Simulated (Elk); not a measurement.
# W2C: optical spectrum from first principles

Aim: the dielectric function of W2C, and the optical constants that follow from it.

Calculated with Elk 11.2.3 (patched build); DFT, LDA, all-electron APW+lo, Dirac cores, scalar-relativistic bands, independent-particle optical response without local fields.

**1. The structure**

The structure is trigonal, space group P-3m1 (No. 164). Conventional cell: a = 3.070 Å, b = 3.070 Å, c = 4.678 Å, α = 90.00°, β = 90.00°, γ = 120.00°. Nearest to W lie 3 C at 2.13 Å. C has 6 W at 2.13 Å nearest. Farther neighbours are not listed.

**2. Ground state**

The self-consistent density comes first; it also tells whether there is a gap, which decides the occupations and the need for a Drude term.

This step: DFT, LDA, all-electron APW+lo, Dirac cores, scalar-relativistic bands, ground state (Elk 11.2.3 (patched build)).

Contents of elk.in:

```
tasks
  0
  120

xctype
  3

nempty
  9

lorbcnd
  .true.

rgkmax
  7.0

swidth
  0.0018375

maxscl
  100

epsengy
  1e-05

sppath
  './'

avec
  5.801545453427 0.000000000000 0.000000000000
  -2.900772726713 5.024285743878 0.000000000000
  0.000000000000 0.000000000000 8.840947613781

atoms
  2
  'W.in'
  2
  0.666666666667 0.333333333333 0.253669000000   0.000 0.000 0.000
  0.333333333333 0.666666666667 0.746331000000   0.000 0.000 0.000
  'C.in'
  1
  0.000000000000 0.000000000000 0.000000000000   0.000 0.000 0.000

ngridk
  12 12 6
```

Launch:

```bash
> OMP_NUM_THREADS=4 elk
```

Numbers of over 12 decimals in the logs are rounded to 6 here.

The program printed:

```text
┌─────────────────────────┐
│ Elk code version 11.2.3 │
└─────────────────────────┘

All units are atomic (Hartree, Bohr, etc.)

┌─────────────────────────────────────────────────┐
│ Ground-state run starting from atomic densities │
└─────────────────────────────────────────────────┘

Lattice vectors :
   5.801545453       0.000000000       0.000000000
  -2.900772727       5.024285744       0.000000000
   0.000000000       0.000000000       8.840947614

Reciprocal lattice vectors :
   1.083019233      0.6252814457      -0.000000000
   0.000000000       1.250562891       0.000000000
   0.000000000      -0.000000000      0.7106913853

Unit cell volume      :    257.7014411
Brillouin zone volume :   0.9625488021

Muffin-tin inner radius fraction :   0.1000000000E-01

Nuclei treated as point charges

Species : 1 (W)
 parameters loaded from : W.in
 name : tungsten
 nuclear charge    :   -74.00000000
 electronic charge :    74.00000000
 atomic mass :    335119.8193
 muffin-tin radius :    2.423212641
 number of radial points in muffin-tin :    697
 inner part over the whole radius :   0.9849699547E-02
 number on inner part of muffin-tin    :    498
 approximate nuclear radius :   0.1010025921E-03
 number of mesh points to nuclear radius :    263
 atomic positions (lattice), magnetic fields (Cartesian) :
  1 :  -0.33333333  0.33333333  0.25366900    0.00000000  0.00000000  0.00000000
  2 :   0.33333333 -0.33333333 -0.25366900    0.00000000  0.00000000  0.00000000

Species : 2 (C)
 parameters loaded from : C.in
 name : carbon
 nuclear charge    :   -6.000000000
 electronic charge :    6.000000000
 atomic mass :    21894.16674
 muffin-tin radius :    1.557779555
 number of radial points in muffin-tin :    297
 inner part over the whole radius :   0.9644561524E-02
 number on inner part of muffin-tin    :    202
 approximate nuclear radius :   0.4747601631E-04
 number of mesh points to nuclear radius :     84
 atomic positions (lattice), magnetic fields (Cartesian) :
  1 :   0.00000000  0.00000000  0.00000000    0.00000000  0.00000000  0.00000000

Total number of atoms per unit cell :    3
Total muffin-tin volume :    135.0392282
 ratio of muffin-tin to unit cell volume :   0.5240142531

Spin treatment :
 spin-unpolarised

Number of Bravais lattice symmetries :   24
Number of crystal symmetries         :   12
Crystal has inversion symmetry
Real symmetric eigensolver will be used

k-point grid :     12    12     6
k-point offset :    0.000000000       0.000000000       0.000000000
k-point set is reduced with full crystal symmetry group
Total number of k-points :      100

Muffin-tin radius times maximum |G+k| :    7.000000000
 using average radius
Maximum |G+k| for APW functions       :    3.279095616
Maximum (1/2)|G+k|²                   :    5.376234029
Maximum |G| for potential and density :    12.00000000
Constant for pseudocharge density :    7
 order of it for each species :   14  14
 order of it for pair densities of each species (exact exchange by exxq0 0: 14) :   13   4
Radial integration step length :    1

G-vector grid sizes :     24    24    35
Number of G-vectors :     7521

Maximum angular momentum used for
 APW functions            :    8
 outer part of muffin-tin :    6
 inner part of muffin-tin :    2

Total nuclear charge    :   -154.0000000
Total core charge       :    94.00000000
Total valence charge    :    60.00000000
Total excess charge     :    0.000000000
Total electronic charge :    154.0000000

Effective Wigner radius, rₛ :   0.7364939309

Number of empty states         :     27
Total number of valence states :     58
Total number of core states    :     94

Conduction state local-orbitals added automatically
Third-order local-orbitals added for an l without core states : F
Total number of local-orbitals :    216

Exchange-correlation functional :      3     0     0
 Perdew-Wang/Ceperley-Alder, Phys. Rev. B 45, 13244 (1992)
 gradient requirement :    0
 local density approximation (LDA)

Smearing type :    3
 Fermi-Dirac
Smearing width :   0.1837500000E-02
Effective electronic temperature (K) :    580.2366081

Mixing type :    3
 Broyden mixing, J. Phys. A: Math. Gen. 17, L317 (1984)

Kohn-Sham potential initialised from atomic data

┌──────────────────────────────┐
│ Self-consistent loop started │
└──────────────────────────────┘

┌─────────────────┐
│ Loop number : 1 │
└─────────────────┘

Energies :
 Fermi                       :     0.380319
 sum of occupied eigenvalues :     -19797.799895924
 electron kinetic            :      36420.548205707
 core electron kinetic       :      35143.382068507
 Coulomb                     :     -68136.277895038
 Coulomb potential           :     -55389.453632506
 nuclear-nuclear             :     -3199.2372976308
 electron-nuclear            :     -74552.152294877
 Hartree                     :      9615.1116974698
 Madelung                    :     -40441.551078785
 xc potential                :     -828.89446912450
 exchange                    :     -620.65584145039
 correlation                 :     -15.726965576529
 electron entropic           :    -0.41645840454911E-03
 total energy                :     -32352.112912817

Density of states at Fermi energy :    37.32295546
 (states/Hartree/unit cell)

Estimated indirect band gap :   0.2216752456E-03
 from k-point 52 to k-point 29
Estimated direct band gap   :   0.1978606648E-02
 at k-point 29

Charges :
 core                        :    94.00000000
 valence                     :    60.00000000
 interstitial                :    5.839486274
 muffin-tins (core leakage)
  species : 1 (W)
   atom 1                    :    71.40857394     ( -0.2894521671E-05)
   atom 2                    :    71.40857394     ( -0.2894521671E-05)
  species : 2 (C)
   atom 1                    :    5.343365836     (  0.2907196347E-04)
 total in muffin-tins        :    148.1605137
 total calculated charge     :    153.9961325
 total charge                :    154.0000000
 error                       :   0.3867511534E-02

┌─────────────────┐
│ Loop number : 2 │
└─────────────────┘

Energies :
 Fermi                       :     0.381431
 sum of occupied eigenvalues :     -19797.929032497
 electron kinetic            :      36420.541508090
 core electron kinetic       :      35143.553381206
 Coulomb                     :     -68136.703025106
 Coulomb potential           :     -55389.033991914
 nuclear-nuclear             :     -3199.2372976308
 electron-nuclear            :     -74553.432685965
 Hartree                     :      9615.9669584898
 Madelung                    :     -40442.186029149
 xc potential                :     -829.43654867350
 exchange                    :     -620.67047647516
 correlation                 :     -15.727150248742
 electron entropic           :    -0.40981562938386E-03
 total energy                :     -32352.559553555

Density of states at Fermi energy :    36.62017924
 (states/Hartree/unit cell)

Estimated indirect band gap :   0.2889792486E-03
 from k-point 32 to k-point 29
Estimated direct band gap   :   0.2403387511E-02
 at k-point 29

Charges :
 core                        :    94.00000000
 valence                     :    60.00000000
 interstitial                :    5.839148327
 muffin-tins (core leakage)
  species : 1 (W)
   atom 1                    :    71.41975205     ( -0.2898178998E-05)
   atom 2                    :    71.41975205     ( -0.2898178998E-05)
  species : 2 (C)
   atom 1                    :    5.321347574     (  0.2911640789E-04)
 total in muffin-tins        :    148.1608517
 total calculated charge     :    153.9961731
 total charge                :    154.0000000
 error                       :   0.3826949088E-02

RMS change in Kohn-Sham potential (target) :   0.2857440226     (  0.1000000000E-05)
Absolute change in total energy (target)   :   0.4466407379     (  0.1000000000E-04)

[... 13 loops left out ...]

┌──────────────────┐
│ Loop number : 16 │
└──────────────────┘

Energies :
 Fermi                       :     0.530659
 sum of occupied eigenvalues :     -19784.760996349
 electron kinetic            :      36434.531635240
 core electron kinetic       :      35145.363317532
 Coulomb                     :     -68148.884904362
 Coulomb potential           :     -55373.937618018
 nuclear-nuclear             :     -3199.2372976308
 electron-nuclear            :     -74593.526887023
 Hartree                     :      9643.8792802917
 Madelung                    :     -40461.916095353
 xc potential                :     -845.35501357109
 exchange                    :     -621.16567567896
 correlation                 :     -15.735905760397
 electron entropic           :    -0.44770746678316E-03
 total energy                :     -32351.255298269

Density of states at Fermi energy :    39.74842681
 (states/Hartree/unit cell)

Estimated indirect band gap :   0.2327320819E-02
 from k-point 29 to k-point 54
Estimated direct band gap   :   0.2511039395E-02
 at k-point 29

Charges :
 core                        :    94.00000000
 valence                     :    60.00000000
 interstitial                :    5.709245506
 muffin-tins (core leakage)
  species : 1 (W)
   atom 1                    :    71.81217194     ( -0.3018430725E-05)
   atom 2                    :    71.81217194     ( -0.3018430725E-05)
  species : 2 (C)
   atom 1                    :    4.666410607     (  0.2922904858E-04)
 total in muffin-tins        :    148.2907545
 total calculated charge     :    153.9973045
 total charge                :    154.0000000
 error                       :   0.2695506876E-02

RMS change in Kohn-Sham potential (target) :   0.8131301047E-07 (  0.1000000000E-05)
Absolute change in total energy (target)   :   0.7947299309E-05 (  0.1000000000E-04)

Convergence targets achieved

┌──────────────────┐
│ Loop number : 17 │
└──────────────────┘

Energies :
 Fermi                       :     0.530659
 sum of occupied eigenvalues :     -19784.761003661
 electron kinetic            :      36434.531624664
 core electron kinetic       :      35145.363310376
 Coulomb                     :     -68148.884901183
 Coulomb potential           :     -55373.937618226
 nuclear-nuclear             :     -3199.2372976308
 electron-nuclear            :     -74593.526879991
 Hartree                     :      9643.8792764385
 Madelung                    :     -40461.916092071
 xc potential                :     -845.35501009895
 exchange                    :     -621.16567559203
 correlation                 :     -15.735905757742
 electron entropic           :    -0.44770712631846E-03
 total energy                :     -32351.255305577

Density of states at Fermi energy :    39.74838733
 (states/Hartree/unit cell)

Estimated indirect band gap :   0.2327327757E-02
 from k-point 29 to k-point 54
Estimated direct band gap   :   0.2511046953E-02
 at k-point 29

Charges :
 core                        :    94.00000000
 valence                     :    60.00000000
 interstitial                :    5.709245718
 muffin-tins (core leakage)
  species : 1 (W)
   atom 1                    :    71.81217184     ( -0.3018430824E-05)
   atom 2                    :    71.81217184     ( -0.3018430824E-05)
  species : 2 (C)
   atom 1                    :    4.666410610     (  0.2922904445E-04)
 total in muffin-tins        :    148.2907543
 total calculated charge     :    153.9973045
 total charge                :    154.0000000
 error                       :   0.2695506944E-02

┌──────────────────────────────┐
│ Self-consistent loop stopped │
└──────────────────────────────┘

Wrote STATE.OUT
```

It took 29 s on 4 threads of Arm Neoverse V1, shared host; peak memory 0.16 GiB; 1.8 min of CPU time.

This step gave:

- total energy: -32351 Ha
- Fermi energy: 14.44 eV
- DOS at the Fermi level: 1.461 states/eV/cell

There are states at the Fermi level within the smearing, so the occupations stay smeared and the carriers get a Drude term.

**3. Independent particles**

With the density converged, the vertical transitions are summed over the zone.

This step: DFT, LDA, all-electron APW+lo, Dirac cores, scalar-relativistic bands, independent-particle optical response without local fields (Elk 11.2.3 (patched build)).

elk.in, as its differences from that of step 2:

```diff
@@ -1,4 +1,10 @@
 tasks
-  0
-  120
+  121
+
+optcomp
+  1 1
+  3 3
+
+intraband
+  .true.
 
@@ -17,9 +23,7 @@
 swidth
-  0.0018375
+  0.0055124
 
-maxscl
-  100
-
-epsengy
-  1e-05
+wplot
+  400 100 0
+  0.0 0.58799
```

Launch:

```bash
> OMP_NUM_THREADS=4 elk
```

The program printed:

```text
┌─────────────────────────────────┐
│ Elk code version 11.2.3 started │
└─────────────────────────────────┘

┌────────────────────┐
│ Current task : 121 │
└────────────────────┘
Info(checkmt): changed muffin-tin radius of species 1 (W) from   2.8000 to   2.4232
Info(checkmt): changed muffin-tin radius of species 2 (C) from   1.8000 to   1.5578

Info(dielectric):
 dielectric tensor written to EPSILON_ij.OUT
 optical conductivity written to SIGMA_ij.OUT
 plasma frequency written to PLASMA_ij.OUT
 for components
  i = 1, j = 1
  i = 3, j = 3

┌──────────────────┐
│ Elk code stopped │
└──────────────────┘
```

The job ended after 5 s (4 threads; peak memory 0.03 GiB).

This step gave:

- Drude plasma energy, first axis: 6.359 eV

The Im ε has structure finer than the step of the table below, so its rows give means over 0.5 eV, whole bins alone (the curve runs from 0.32 to 16.0 eV). Peaks (eV: height): E ∥ x 4.04: 19.9; E ∥ z 2.16: 19.7.

Sum at mesh points, not converged in k. Table of Im ε by photon energy; means over each step:

```
photon energy (eV)  E ∥ x  E ∥ z
               1.0   57.8   39.6
               1.5   29.8   25.6
               2.0   22.7   17.2
               2.5   16.3   18.0
               3.0   14.7   14.8
               3.5   17.1   15.2
               4.0   18.6   11.5
               4.5   16.9   11.9
               5.0   14.2   10.0
               5.5   11.0   11.2
               6.0   9.02   10.7
               6.5   7.65   11.5
               7.0   6.40   10.8
               7.5   6.88   9.81
               8.0   6.52   8.72
               8.5   6.46   7.16
               9.0   6.39   5.94
               9.5   5.98   5.22
              10.0   5.74   5.03
              10.5   4.62   4.18
              11.0   3.55   3.43
              11.5   3.62   3.20
              12.0   3.29   2.85
              12.5   3.36   3.24
              13.0   3.68   3.33
              13.5   3.27   3.62
              14.0   2.93   3.25
              14.5   2.93   3.46
              15.0   2.73   3.33
              15.5   1.92   2.30
```

Values under 1 per cm are given as 1; sum at mesh points, not converged in k. Absorption coefficient against photon energy:

```
photon energy (eV)  E ∥ x (1/cm)  E ∥ z (1/cm)
              1.00         7.3e5         7.2e5
              2.00         8.1e5         6.2e5
              3.00         7.7e5         7.9e5
              4.00         1.2e6         9.6e5
              5.00         1.6e6         1.1e6
              6.00         1.5e6         1.3e6
              7.00         1.4e6         1.7e6
              8.00         1.6e6         2.0e6
              9.00         1.8e6         2.0e6
             10.00         2.1e6         2.1e6
             11.00         1.9e6         1.9e6
             12.00         1.9e6         1.8e6
             13.00         2.1e6         1.9e6
             14.00         2.2e6         2.2e6
             15.00         2.5e6         2.7e6
```

Sum at mesh points, not converged in k. Loss function −Im 1/ε at q → 0 against energy loss; read off at these points:

```
energy loss (eV)    E ∥ x    E ∥ z
            0.50  0.00481  0.00243
            1.00   0.0124   0.0116
            1.50   0.0275   0.0250
            2.00   0.0394   0.0595
            2.50   0.0616   0.0559
            3.00   0.0646   0.0703
            3.50   0.0532   0.0634
            4.00   0.0500   0.0901
            4.50   0.0576   0.0808
            5.00   0.0639    0.102
            5.50   0.0781   0.0862
            6.00    0.102   0.0937
            6.50    0.107   0.0874
            7.00    0.147   0.0912
            7.50    0.144   0.0978
            8.00    0.153    0.101
            8.50    0.148    0.115
            9.00    0.149    0.129
            9.50    0.144    0.145
           10.00    0.148    0.152
           10.50    0.147    0.161
           11.00    0.213    0.222
           11.50    0.228    0.226
           12.00    0.253    0.296
           12.28    0.280    0.316
           12.36    0.291    0.308
           12.50    0.275    0.287
           13.00    0.243    0.288
           13.50    0.225    0.248
           14.00    0.266    0.264
           14.24    0.278    0.275
           14.50    0.256    0.243
           15.00    0.231    0.201
           15.50    0.243    0.204
```

The reflectivity at normal incidence has structure finer than the step of the table below, so its rows give means over 0.5 eV, whole bins alone (the curve runs from 0.32 to 16.0 eV). Peaks (eV: height): E ∥ x 5.08: 55.4, 10.60: 50.5, 15.76: 52.6; E ∥ z 4.48: 48.1, 8.28: 51.3, 15.72: 54.4.

Sum at mesh points, not converged in k. Table of reflectivity at normal incidence by photon energy; means over each step:

```
photon energy (eV)  E ∥ x (%)  E ∥ z (%)
               1.0       79.2       83.0
               1.5       69.1       72.1
               2.0       61.7       56.8
               2.5       53.2       54.0
               3.0       46.1       48.8
               3.5       47.8       50.3
               4.0       50.9       44.3
               4.5       53.7       45.3
               5.0       54.9       40.0
               5.5       53.5       41.9
               6.0       49.9       41.2
               6.5       49.8       45.1
               7.0       42.2       45.8
               7.5       40.2       47.9
               8.0       40.2       49.6
               8.5       40.2       50.0
               9.0       40.4       49.1
               9.5       42.9       47.0
              10.0       43.8       46.4
              10.5       48.7       48.5
              11.0       43.1       44.1
              11.5       39.5       42.8
              12.0       38.8       36.5
              12.5       34.0       31.9
              13.0       36.0       32.7
              13.5       41.5       34.7
              14.0       39.1       36.7
              14.5       39.7       36.9
              15.0       45.5       45.3
              15.5       51.2       52.2
```

From ε follow the optical constants at some laser and lamp lines:

```
wavelength (nm)   n x    k x  R (%) x   1/α x   n z    k z  R (%) z   1/α z
           1550  4.96  8.334     81.1   15 nm  2.96  8.907     87.5   14 nm
           1064  3.32  6.238     76.9   14 nm  2.50  6.045     79.5   14 nm
            633  2.93  4.092     63.6   12 nm  2.56  3.104     54.1   16 nm
            532  2.66  3.387     57.2   12 nm  2.88  3.222     54.7   13 nm
            450  2.75  2.655     47.9   13 nm  2.61  3.077     53.6   12 nm
            405  2.97  2.513     46.2   13 nm  2.82  2.594     47.1   12 nm
            248  2.30  3.109     55.2  6.3 nm  2.30  2.113     40.1  9.3 nm
```

A polished face would reflect 56 % of daylight and look light grey (CIE x = 0.324, y = 0.342 under D65).

**4. Results**

```json
{"Drude plasma energy, first axis": "6.36 eV"}
```

At this level (LDA, independent particles) W2C is a metal with a Drude plasma energy of 6.4 eV along x and 7.9 eV along z. The mesh is too coarse to trust the carriers' weight, the reflectivity or the colour to better than tens of per cent. Along x the bare Drude plasma energy is 6.4 eV; Re ε first rises through zero at 2.70 eV, far lower, because interband transitions screen the carriers. Im ε is 15 there, so the loss peak at that energy is weak. A polished face would reflect 56 % of daylight and look light grey (CIE x = 0.324, y = 0.342 under D65). The carriers' damping of 0.15 eV is typed, not computed; at 0.8 eV the carriers give 14 % of Im ε along the first axis; the rest comes from the sum over bands, which at low energy also holds close bands and the noise of the mesh. Spin-orbit coupling is left out although heavy atoms are present. The sum runs over mesh points 0.22 Å⁻¹ apart with no interpolation, so peaks are partly noise of the mesh, and the Drude plasma energy, a sum over the Fermi surface, isn't converged.

[Machine, clock and banner lines and Python warnings are left out of the logs.]

[Logs are printed without paths, hosts, clocks, repeated set-up lines and the standing remarks that a program may print on its own settings, such as how far it seeks lower states.]

[Hosts, paths, dates, database ids (printed as entryN), source tags and the programs' standing remarks are cut or masked in the printed files.]
